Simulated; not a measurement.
Planning a run of the program on ZnIn2S4 (Fd-3m). The input:

```yaml
crystal:
  lattice:
    - [0.0, 5.295, 5.295]
    - [5.295, 0.0, 5.295]
    - [5.295, 5.295, 0.0]
  atoms:
    - { symbol: Zn, position: [0.5, 0.5, 0.5] }
    - { symbol: Zn, position: [0.75, 0.75, 0.75] }
    - { symbol: In, position: [0.125, 0.125, 0.125] }
    - { symbol: In, position: [0.625, 0.125, 0.125] }
    - { symbol: In, position: [0.125, 0.125, 0.625] }
    - { symbol: In, position: [0.125, 0.625, 0.125] }
    - { symbol: S, position: [0.3710358026, 0.3710358026, 0.3710358026] }
    - { symbol: S, position: [0.3631074077, 0.8789641974, 0.8789641974] }
    - { symbol: S, position: [0.3710358026, 0.3710358026, 0.8868925923] }
    - { symbol: S, position: [0.8789641974, 0.3631074077, 0.8789641974] }
    - { symbol: S, position: [0.8868925923, 0.3710358026, 0.3710358026] }
    - { symbol: S, position: [0.8789641974, 0.8789641974, 0.8789641974] }
    - { symbol: S, position: [0.3710358026, 0.8868925923, 0.3710358026] }
    - { symbol: S, position: [0.8789641974, 0.8789641974, 0.3631074077] }
kpoints:
  mp_grid: { grid: [2, 2, 2] }
hamiltonian:
  xc: lda
scf:
  occupations: { method: fixed }
gw:
  n_empty_bands: 999
  ecut_chi: 130.0
  qp_bands: [v4, c4]
  qp_kpoints: band_edges
  screening: { model: contour_deformation }
```

```sh
dft run input.yaml --threads 3 --pin off --max-ram 92160MiB --backend cuda --events-out ev --progress --plain --runs-dir out --devices 1 --max-vram 13GiB
```

Estimate wall time and host memory on 1 × NVIDIA H100 80GB HBM3 (shared by 6 runs) with 3 threads of AMD EPYC 7R13 (Zen 3), shared host.

It took 17 s; on shared hardware allow 8.6 s to 34 s. Peak host memory was 2.2 GiB. The sizes that set the cost: 5817 plane waves a state, 3 irreducible k points, 1061 bands summed, 965 plane waves in the screening and 8 SCF cycles.

The screening grows as filled bands × empty bands × pairs of k points, times the square of the screening basis for the matrix.

[Paths, hosts, dates, memory and timing lines, banners, echoed tables and standing remarks are left out of the program output.]

[Logs are printed without paths, hosts, clocks, repeated set-up lines and the standing remarks that a program may print on its own settings, such as how far it seeks lower states.]

[Runs of the session that timed out or met a known fault of the program may be left out.]

[Cells called generated may have been cut or substituted from an entry of the Crystallography Open Database or the Materials Project.]

[Hosts, paths, dates, database ids (printed as entryN), source tags and the programs' standing remarks are cut or masked in the printed files.]
